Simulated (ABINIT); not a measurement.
**Excitons of Mg2Ge (Fm-3m): kernels and approximations**

Wanted: excitons and ε₂ of Mg2Ge (Fm-3m), with cost.

Program: ABINIT 10.8.3. Level of theory: PBE and many-body steps on it, plane waves. Results are calculated unless marked as measured.

The database entry behind the starting cell differs from later determinations by our own check (0.1 to 0.3 % short, probably kX units), so it need not match the best structure at ambient conditions.

## Step 1: Set-up

It takes space group Fm-3m (No. 225, cubic). Conventional cell: a = 6.378 Å, b = 6.378 Å, c = 6.378 Å, α = 90.00°, β = 90.00°, γ = 90.00°. Mg has 4 Ge at 2.76 Å nearest. Nearest to Ge lie 8 Mg at 2.76 Å. Farther neighbours are not listed.

Coordinates:

```cif
data_structure
_symmetry_space_group_name_H-M 'Fm-3m'
_symmetry_Int_Tables_number 225
_cell_length_a 6.3780
_cell_length_b 6.3780
_cell_length_c 6.3780
_cell_angle_alpha 90.000
_cell_angle_beta 90.000
_cell_angle_gamma 90.000
_cell_volume 259.45
loop_
_atom_site_label
_atom_site_type_symbol
_atom_site_symmetry_multiplicity
_atom_site_Wyckoff_symbol
_atom_site_fract_x
_atom_site_fract_y
_atom_site_fract_z
_atom_site_occupancy
Mg1 Mg 8 c 0.25000 0.75000 0.75000 1
Ge1 Ge 4 a 0.00000 0.00000 0.00000 1
```

The cell and positions come from the Crystallography Open Database and are kept as given unless a step says otherwise.

## Step 2: Empty states on the mesh, 4×4×4 mesh, 120 bands

This step: ABINIT 10.8.3; DFT, PBE, plane waves, norm-conserving pseudopotentials.

The sums over transitions need many empty states on a uniform mesh; this step solves for them.

File run.abi:

```
acell 3*1.0 Angstrom
rprim 
  -0.000000000000 3.189000000000 3.189000000000
  3.189000000000 -0.000000000000 3.189000000000
  3.189000000000 3.189000000000 -0.000000000000
ntypat 2
znucl 12 32
natom 3
typat 1 1 2
xred 
  0.250000000000 0.250000000000 0.250000000000
  0.750000000000 0.750000000000 0.750000000000
  0.000000000000 0.000000000000 0.000000000000
pp_dirpath "pseudos"
pseudos "Mg.upf, Ge.upf"
ecut 56
ngkpt 4 4 4
nshiftk 1
shiftk 0 0 0
kptopt 1
chksymbreak 0
iscf -2
irdden 1
istwfk *1
nband 120
nbdbuf 10
tolwfr 1e-09
nstep 60
prtvol 0
indata_prefix "in"
outdata_prefix "out"
tmpdata_prefix "tmp"
```

On the command line:

```
OMP_NUM_THREADS=1 mpirun -n 4 abinit run.abi > log
```

Numbers of over 12 decimals in the logs are rounded to 6 here.

Output:

```text
.Version 10.8.3 of ABINIT. v10.8.2 released Aug 2026.

 Symmetries : space group Fm -3 m (#225); Bravais cF (face-center cubic)
[... echo of the input left out ...]
== DATASET  1 ==================================================================
-   mpi_nproc: 4, omp_nthreads: 1 (-1 if OMP is not activated)

--- !DatasetInfo
iteration_state: {dtset: 1, }
dimensions: {natom: 3, nkpt: 8, mband: 120, nsppol: 1, nspinor: 1, nspden: 1, mpw: 8801, }
cutoff_energies: {ecut:  56.0, pawecutdg:  -1.0, }
[...]
2.43599    2.43599    2.48237    2.48237    2.48237    2.50103    2.50103    2.50103
   2.54261    2.54369    2.54369    2.54369    2.55226    2.55226    2.55226    2.60773
 prteigrs : prtvol=0 or 1, do not print more k-points.

== END DATASET(S) ==============================================================
================================================================================

 -outvars: echo values of variables after computation  --------
            nband         120
             nkpt           8
          spgroup         225
 [... the other variables as echoed above ...]

 Calculation completed.
```

It took 34 s on 4 MPI ranks of AMD EPYC 9R45, shared host; peak memory 0.53 GiB.

This step gave:

| Property | Result |
| --- | --- |
| gap | 0.1350 eV |
| k of the valence top | 0, 0, 0 |
| k of the conduction bottom | 0.5, 0.5, 0 |
| least direct gap | 1.045 eV |
| k points computed | 8 |
| lowest point of the top converged band, above the valence top | 61.8602 eV |

On this mesh the gap is 0.135 eV.

The density comes from a self-consistent run that is not shown.

## Step 3: Screening, 4×4×4 mesh, 110 bands, screening to 119.7 eV

The RPA dielectric matrix is built and inverted for each q.

This step: RPA screening on PBE, plane waves, norm-conserving pseudopotentials.

run.abi, as its differences from that of step 2:

```diff
@@ -21,10 +21,11 @@
 chksymbreak 0
-iscf -2
-irdden 1
 istwfk *1
-nband 120
-nbdbuf 10
-tolwfr 1e-09
-nstep 60
-prtvol 0
+occopt 1
+irdwfk 1
+optdriver 3
+nband 110
+ecuteps 4.4
+inclvkb 2
+awtr 1
+symchi 1
 indata_prefix "in"
```

Output:

```text
.Version 10.8.3 of ABINIT. v10.8.2 released Aug 2026.

 Symmetries : space group Fm -3 m (#225); Bravais cF (face-center cubic)
[... echo of the input left out ...]
== DATASET  1 ==================================================================
-   mpi_nproc: 4, omp_nthreads: 1 (-1 if OMP is not activated)

--- !DatasetInfo
iteration_state: {dtset: 1, }
dimensions: {natom: 3, nkpt: 8, mband: 110, nsppol: 1, nspinor: 1, nspden: 1, mpw: 8801, }
cutoff_energies: {ecut:  56.0, pawecutdg:  -1.0, }
[...]
--------------------------------------------------------------------------------
[... chi0 elements left out ...]
 For q-point:  0.000010 0.000020 0.000030
  dielectric constant =  37.3294
  dielectric constant without local fields =  41.9590

  Average fulfillment of the sum rule on Im[epsilon] for q-point    1 :     35.87  [%]
[... wings left out ...]
  q-point number  2        q = ( 0.250000, 0.000000, 0.000000) [r.l.u.]
--------------------------------------------------------------------------------
[... chi0 elements left out ...]
  Average fulfillment of the sum rule on Im[epsilon] for q-point    2 :     40.96  [%]

 [... 6 further q-points ...]
```

Wall time 47 s (4 MPI ranks); peak memory 2.1 GiB.

This step gave:

```
ε∞ with local fields, on this mesh, along the program's q direction : 37.33
the same without local fields                                       : 41.96
plasma frequency                                                    : 29.88 eV
plane waves in the screening matrix                                 : 181
```

Local fields lower ε∞ by 11 %.

## Step 4: Self-energy, 4×4×4 mesh, 110 bands, screening to 119.7 eV

The self-energy is evaluated for the states that the input lists, and the levels follow from it, in one-shot runs by the linearised quasiparticle equation.

This step: G0W0 on PBE, plane waves, norm-conserving pseudopotentials.

run.abi, as its differences from that of step 3:

```diff
@@ -24,8 +24,17 @@
 irdwfk 1
-optdriver 3
+optdriver 4
 nband 110
+gwcalctyp 0
+ecutsigx 56
+symsigma 1
+nkptgw 2
+kptgw 
+  0.0000000000 0.0000000000 0.0000000000
+  0.5000000000 0.5000000000 0.0000000000
+bdgw 
+  19 25
+  20 23
 ecuteps 4.4
-inclvkb 2
-awtr 1
-symchi 1
+irdscr 1
+ppmodel 1
 indata_prefix "in"
```

Output:

```text
.Version 10.8.3 of ABINIT. v10.8.2 released Aug 2026.

 Symmetries : space group Fm -3 m (#225); Bravais cF (face-center cubic)
[... echo of the input left out ...]
== DATASET  1 ==================================================================
-   mpi_nproc: 4, omp_nthreads: 1 (-1 if OMP is not activated)

--- !DatasetInfo
iteration_state: {dtset: 1, }
dimensions: {natom: 3, nkpt: 8, mband: 110, nsppol: 1, nspinor: 1, nspden: 1, mpw: 8801, }
cutoff_energies: {ecut:  56.0, pawecutdg:  -1.0, }
[...]
Band     E0 <VxcDFT>   SigX SigC(E0)      Z dSigC/dE  Sig(E)    E-E0       E
[...]
22   5.099  -8.133  -4.808  -3.450   0.789  -0.267  -8.232  -0.098   5.000
       23   5.507  -9.743  -6.202  -3.517   0.783  -0.278  -9.724   0.019   5.526

== END DATASET(S) ==============================================================
================================================================================

 -outvars: echo values of variables after computation  --------
           etotal      0.0000000000E+00
            nband         110
             nkpt           8
          spgroup         225
 [... the other variables as echoed above ...]

 Calculation completed.
```

It took 7.4 s on 4 MPI ranks; peak memory 1.8 GiB; 29 s of CPU time.

Numbers from this step:

```yaml
g0w0_gap_on_the_points_computed: 0.4040 eV
starting_gap_on_the_mesh: 0.1350 eV
k_of_the_valence_top: 0, 0, 0
k_of_the_conduction_bottom: 0.5, 0.5, 0
least_direct_g0w0_gap_on_the_computed_points: 1.600 eV
```

The gap on the mesh goes from 0.13 eV to 0.40 eV, a correction of +0.27 eV.

The gap opens by 0.269 eV; the next steps shift the empty bands rigidly by 0.269 eV. The least direct G0W0 gap is 1.600 eV, so this shift leaves the direct transitions −0.29 eV off.

## Step 5: Excitons

Light makes an electron and a hole together. The Bethe-Salpeter equation adds their screened attraction and their exchange, in a window of bands around the gap.

This step: Bethe-Salpeter equation on PBE with a scissors shift, plane waves, norm-conserving pseudopotentials.

run.abi, as its differences from that of step 4:

```diff
@@ -24,17 +24,17 @@
 irdwfk 1
-optdriver 4
-nband 110
-gwcalctyp 0
-ecutsigx 56
-symsigma 1
-nkptgw 2
-kptgw 
-  0.0000000000 0.0000000000 0.0000000000
-  0.5000000000 0.5000000000 0.0000000000
-bdgw 
-  19 25
-  20 23
-ecuteps 4.4
+optdriver 99
+bs_calctype 1
+mbpt_sciss 0.269 eV
+bs_loband 19
+nband 26
+bs_exchange_term 1
+bs_coulomb_term 11
+bs_coupling 0
+bs_algorithm 1
+bs_freq_mesh 0 7 0.05 eV
+zcut 0.15 eV
+ecuteps 4
+ecutwfn 28
+inclvkb 2
 irdscr 1
-ppmodel 1
 indata_prefix "in"
```

Output:

```text
.Version 10.8.3 of ABINIT. v10.8.2 released Aug 2026.

 Symmetries : space group Fm -3 m (#225); Bravais cF (face-center cubic)
[... echo of the input left out ...]
== DATASET  1 ==================================================================
-   mpi_nproc: 4, omp_nthreads: 1 (-1 if OMP is not activated)

--- !DatasetInfo
iteration_state: {dtset: 1, }
dimensions: {natom: 3, nkpt: 8, mband: 26, nsppol: 1, nspinor: 1, nspden: 1, mpw: 3138, }
cutoff_energies: {ecut:  28.0, pawecutdg:  -1.0, }
electrons: {nelect:   4.20000000E+01, charge:   0.00000000E+00, occopt:   1.00000000E+00, tsmear:   1.00000000E-02, }

 Exciton: Calculation of dielectric properties by solving the Bethe-Salpeter equation
 in frequency domain and reciprocal space on a transitions basis set.
 Based on a program developed by L. Reining, V. Olevano, F. Sottile,
 S. Albrecht, and G. Onida. Incorporated in ABINIT by M. Giantomassi.

.Using double precision arithmetic ; gwpc =  8

[... cell and pseudopotentials left out ...]
--------------------------------------------------------------------------------

 ==== K-mesh for the wavefunctions ====
 Number of points in the irreducible wedge :     8
[... list of points left out ...]
 Together with 48 symmetry operations and time-reversal symmetry
 yields    64 points in the full Brillouin Zone.

 ==== Q-mesh for the screening function ====
 Number of points in the irreducible wedge :     8
[... list of points left out ...]
 Together with 48 symmetry operations and time-reversal symmetry
 yields    64 points in the full Brillouin Zone.

 vcoul_init : cutoff-mode = AUXILIARY_FUNCTION
 q-points for optical limit:   1
     1)      0.000010    0.000020    0.000030
 setmesh: FFT mesh size selected  =    27x   27x   27
          total number of points  =        19683

 ==== Fundamental parameters for the solution of the Bethe-Salpeter equation: ====
 Algorithm: Direct diagonalization.
 Dimension of the v, W matrices,  npweps  = 169
 Cutoff for the wavefunctions,    npwwfn  = 3119
 Number of k-points in the IBZ,   nkibz   = 8
 Highest empty band included,     nband   = 26
 === Spin UP ===
 Number of resonant transitions          960
 Lowest occupied state                   19
 Highest occupied state                  21
 Lowest unoccupied state                 22
 Highest unoccupied state                26
 Minimum frequency [eV]           Emin    =   0.00
 Maximum frequency [eV]           Emax    =   7.00
 Frequency step [eV]              dE      =   0.05
 Lorentzian broadening [eV]       eta     =   0.15
 RPA L0 with KS energies and KS wavefunctions
 Scissors operator energy [eV] =          0.27
 Local fields effects (v term) included
 Excitonic effects (W term) included
 Full W_GG' included
 W is read from an external SCR file
 Resonant-only calculation (Hermitian case)

 Calculating epsilon_Macro(q-->0,w), along the following directions:
 q = (  1.107498  0.000000  0.000000) [r.l.u.]
 q = (  0.000000  1.107498  0.000000) [r.l.u.]
 q = (  0.000000  0.000000  1.107498) [r.l.u.]
 q = (  0.000000  0.959121  0.959121) [r.l.u.]
 q = (  0.959121  0.000000  0.959121) [r.l.u.]
 q = (  0.959121  0.959121  0.000000) [r.l.u.]
 Number of electrons calculated from density =   41.8684; Expected =   42.0000
 average of density, n =  0.095652
 r_s =    1.3565
 omega_plasma =   29.8335 [eV]

. Writing resonant excitonic Hamiltonian on file out_BSR; file size=   0.01 [Gb].
 Direct diagonalization of the resonant excitonic Hamiltonian, Matrix size= 960
. Using LAPACK sequential version.
 Excitonic eigenvalues in eV up to n=   32
   1.25491   1.25524   1.25531   1.91256   1.92074   1.92125   1.93944   1.93980
   1.93991   1.95388   1.95393   2.03553   2.03598   2.05150   2.05968   2.05974
   2.06396   2.06464   2.06466   2.07202   2.07206   2.07208   2.07542   2.07545
   2.07550   2.07723   2.07730   2.35858   2.36286   2.36318   2.37327   2.37355

 First excitonic eigenvalue=    1.25 [eV]
 Last  excitonic eigenvalue=   13.71 [eV]

 GW  direct gap       1.31  0.00 [eV]
 EXC direct gap       1.25  0.00 [eV]
 EXC binding energy   0.06  0.00 [eV]

 Excitonic eigenvalues up to the GW energy gap [eV]
  1 (  1.25  0.00)
  2 (  1.26  0.00)
  3 (  1.26  0.00)

 Macroscopic dielectric function:
 omega [eV] <KS_RPA_nlf>  <GW_RPA_nlf>  <BSE>
   0.0000  41.8100   0.0000  36.7588   0.0000  40.4535   0.0000
   0.0500  41.8431   0.2100  36.7791   0.1260  40.4819   0.1772
   0.1000  41.9429   0.4235  36.8403   0.2533  40.5673   0.3567
   0.1500  42.1110   0.6442  36.9428   0.3833  40.7108   0.5408
   0.2000  42.3498   0.8764  37.0878   0.5174  40.9140   0.7319
   0.2500  42.6631   1.1248  37.2766   0.6572  41.1795   0.9330
   0.3000  43.0557   1.3953  37.5113   0.8045  41.5104   1.1471
   0.3500  43.5343   1.6952  37.7942   0.9614  41.9111   1.3781
   0.4000  44.1072   2.0340  38.1285   1.1304  42.3869   1.6307
   0.4500  44.7849   2.4243  38.5182   1.3146  42.9445   1.9104

 Writing KS-RPA macroscopic dielectric function without local fields to file: out_RPA_NLF_MDF
 Writing GW-RPA macroscopic dielectric function without local fields to file: out_GW_NLF_MDF
 Writing EXC Macroscopic dielectric function to file: out_EXC_MDF

== END DATASET(S) ==============================================================
================================================================================

 -outvars: echo values of variables after computation  --------
           etotal      0.0000000000E+00
            nband          26
             nkpt           8
          spgroup         225
 [... the other variables as echoed above ...]

 Calculation completed.
```

Wall time 21 s (4 MPI ranks); peak memory 0.6 GiB; 81 s of CPU time.

Numbers from this step:

```
direct gap of the transition levels                            : 1.314 eV
transitions in the window                                      : 960
first strong exciton (over a fiftieth of the strongest listed) : 1.255 eV
lowest state                                                   : 1.255 eV
binding of the lowest state below the direct gap               : 0.05958 eV
Coulomb term of one mesh cell                                  : 0.06816 eV
```

The binding is 0.87 times the screened Coulomb term of one mesh cell (0.07 eV), so it is not shown settled.

The lowest state lies at 1.255 eV, 0.060 eV under the direct gap.

Lines within 3 meV are set at the lowest of them, and the highest group, which the list may cut short, is left out. Exciton lines, with heights relative to the strongest:

| position (eV) | lines merged | oscillator strength, relative |
| --- | --- | --- |
| 1.255 | 3 | 93 |
| 1.913 | 1 | 65 |
| 1.921 | 2 | 100 |
| 1.939 | 3 | 0.2 |
| 1.954 | 2 | 15 |
| 2.035 | 2 | 36 |
| 2.051 | 1 | 13 |

The ε₂ has structure finer than the step of the table below, so its rows give means over 0.25 eV, whole bins alone (the curve runs from 0 to 6.95 eV). Peaks (eV: height): BSE 1.250: 46.1, 1.950: 98.4, 2.750: 84.2; no electron-hole interaction 1.300: 31.9, 2.100: 83.8, 2.850: 109; Kohn-Sham, no shift 1.050: 32.1, 1.800: 82.8, 2.600: 108.

Mean over the three Cartesian directions of q; broadening 0.15 eV; transition window only. Limits: finite bands, cutoff and mesh; no spin-orbit coupling; exciton not shown settled in the k mesh. The ε₂ by photon energy; means over each step:

| photon energy (eV) | BSE | no electron-hole interaction | Kohn-Sham, no shift |
| --- | --- | --- | --- |
| 0.25 | 0.952 | 0.667 | 1.15 |
| 0.50 | 2.29 | 1.55 | 3.01 |
| 0.75 | 5.03 | 3.16 | 8.46 |
| 1.00 | 14.9 | 7.96 | 25.7 |
| 1.25 | 38.8 | 24.9 | 18.8 |
| 1.50 | 25.5 | 19.8 | 24.7 |
| 1.75 | 50.1 | 23.0 | 68.6 |
| 2.00 | 82.2 | 65.8 | 52.0 |
| 2.25 | 38.5 | 55.1 | 40.4 |
| 2.50 | 39.5 | 39.5 | 88.1 |
| 2.75 | 74.3 | 84.1 | 67.4 |
| 3.00 | 40.7 | 72.4 | 26.3 |
| 3.25 | 16.6 | 27.8 | 15.0 |
| 3.50 | 10.6 | 15.4 | 19.2 |
| 3.75 | 14.7 | 18.7 | 18.3 |
| 4.00 | 15.1 | 19.1 | 6.63 |
| 4.25 | 5.78 | 7.17 | 3.69 |
| 4.50 | 3.49 | 3.78 | 3.58 |
| 4.75 | 3.66 | 3.60 | 3.26 |
| 5.00 | 3.17 | 3.32 | 3.01 |
| 5.25 | 2.67 | 2.97 | 4.23 |
| 5.50 | 4.23 | 4.28 | 2.29 |
| 5.75 | 2.53 | 2.40 | 2.24 |
| 6.00 | 2.09 | 2.22 | 2.93 |
| 6.25 | 2.62 | 2.91 | 3.15 |
| 6.50 | 3.08 | 3.12 | 2.87 |
| 6.75 | 4.62 | 2.99 | 1.52 |

## Step 6: Triplet (no exchange term)

run.abi, as its differences from that of step 5:

```diff
@@ -28,4 +28,4 @@
 bs_loband 19
-nband 26
-bs_exchange_term 1
+nband 25
+bs_exchange_term 0
 bs_coulomb_term 11
@@ -33,3 +33,3 @@
 bs_algorithm 1
-bs_freq_mesh 0 7 0.05 eV
+bs_freq_mesh 0 5 0.05 eV
 zcut 0.15 eV
```

Output:

```text
.Version 10.8.3 of ABINIT. v10.8.2 released Aug 2026.

 Symmetries : space group Fm -3 m (#225); Bravais cF (face-center cubic)
[... echo of the input left out ...]
== DATASET  1 ==================================================================
-   mpi_nproc: 4, omp_nthreads: 1 (-1 if OMP is not activated)

--- !DatasetInfo
iteration_state: {dtset: 1, }
dimensions: {natom: 3, nkpt: 8, mband: 25, nsppol: 1, nspinor: 1, nspden: 1, mpw: 3138, }
cutoff_energies: {ecut:  28.0, pawecutdg:  -1.0, }
electrons: {nelect:   4.20000000E+01, charge:   0.00000000E+00, occopt:   1.00000000E+00, tsmear:   1.00000000E-02, }

 Exciton: Calculation of dielectric properties by solving the Bethe-Salpeter equation
 in frequency domain and reciprocal space on a transitions basis set.
 Based on a program developed by L. Reining, V. Olevano, F. Sottile,
 S. Albrecht, and G. Onida. Incorporated in ABINIT by M. Giantomassi.

.Using double precision arithmetic ; gwpc =  8

[... cell and pseudopotentials left out ...]
--------------------------------------------------------------------------------

 ==== K-mesh for the wavefunctions ====
 Number of points in the irreducible wedge :     8
[... list of points left out ...]
 Together with 48 symmetry operations and time-reversal symmetry
 yields    64 points in the full Brillouin Zone.

 ==== Q-mesh for the screening function ====
 Number of points in the irreducible wedge :     8
[... list of points left out ...]
 Together with 48 symmetry operations and time-reversal symmetry
 yields    64 points in the full Brillouin Zone.

 vcoul_init : cutoff-mode = AUXILIARY_FUNCTION
 q-points for optical limit:   1
     1)      0.000010    0.000020    0.000030
 setmesh: FFT mesh size selected  =    27x   27x   27
[...]
q = (  0.959121  0.959121  0.000000) [r.l.u.]
 Number of electrons calculated from density =   41.8684; Expected =   42.0000
 average of density, n =  0.095652
 r_s =    1.3565
 omega_plasma =   29.8335 [eV]

. Writing resonant excitonic Hamiltonian on file out_BSR; file size=   0.00 [Gb].
 Direct diagonalization of the resonant excitonic Hamiltonian, Matrix size= 768
. Using LAPACK sequential version.
 Excitonic eigenvalues in eV up to n=   32
   1.23356   1.23421   1.23434   1.86371   1.87702   1.87835   1.92247   1.93169
   1.93195   1.94735   1.94746   2.02108   2.02183   2.04282   2.05272   2.05298
   2.05740   2.06373   2.06375   2.07052   2.07056   2.07056   2.07322   2.07328
   2.07547   2.07550   2.07555   2.34448   2.34691   2.34780   2.35152   2.35974

 First excitonic eigenvalue=    1.23 [eV]
 Last  excitonic eigenvalue=   12.68 [eV]

 GW  direct gap       1.31  0.00 [eV]
 EXC direct gap       1.23  0.00 [eV]
 EXC binding energy   0.08  0.00 [eV]

 Excitonic eigenvalues up to the GW energy gap [eV]
  1 (  1.23  0.00)
  2 (  1.23  0.00)
  3 (  1.23  0.00)

 Macroscopic dielectric function:
 omega [eV] <KS_RPA_nlf>  <GW_RPA_nlf>  <BSE>
   0.0000  41.6704   0.0000  36.6255   0.0000  43.8472   0.0000
   0.0500  41.7035   0.2099  36.6458   0.1259  43.8807   0.2094
   0.1000  41.8034   0.4233  36.7069   0.2532  43.9815   0.4216
[...]
0.4000  43.9670   2.0335  37.9946   1.1300  46.1328   1.9360
   0.4500  44.6445   2.4237  38.3841   1.3141  46.7936   2.2714

 Writing KS-RPA macroscopic dielectric function without local fields to file: out_RPA_NLF_MDF
 Writing GW-RPA macroscopic dielectric function without local fields to file: out_GW_NLF_MDF
 Writing EXC Macroscopic dielectric function to file: out_EXC_MDF

== END DATASET(S) ==============================================================
================================================================================

 -outvars: echo values of variables after computation  --------
           etotal      0.0000000000E+00
            nband          25
             nkpt           8
          spgroup         225
 [... the other variables as echoed above ...]

 Calculation completed.
```

It took 14 s on 4 MPI ranks; peak memory 0.59 GiB; 54 s of CPU time.

The lowest triplet lies at 1.234 eV; without spin-orbit coupling triplets are dark, so no spectrum is read.

[end of part 1 of 3]

[Paths, hosts, dates, memory and timing lines, banners, echoed tables and standing remarks are left out of the program output.]

[Logs are printed without paths, hosts, clocks, repeated set-up lines and the standing remarks that a program may print on its own settings, such as how far it seeks lower states.]

[Runs of the session that timed out or met a known fault of the program may be left out.]

[Hosts, paths, dates, database ids (printed as entryN), source tags and the programs' standing remarks are cut or masked in the printed files.]

[G0W0 gaps are taken among the corrected bands and points alone; a level outside them can change the order at an edge.]

[Where the unnamed code stands beside ABINIT at settings called matched, ABINIT's density can come from a denser mesh and the files from another edition; pairs whose starting gaps differed by over 0.03 eV were left out, so agreement reads better than it is.]
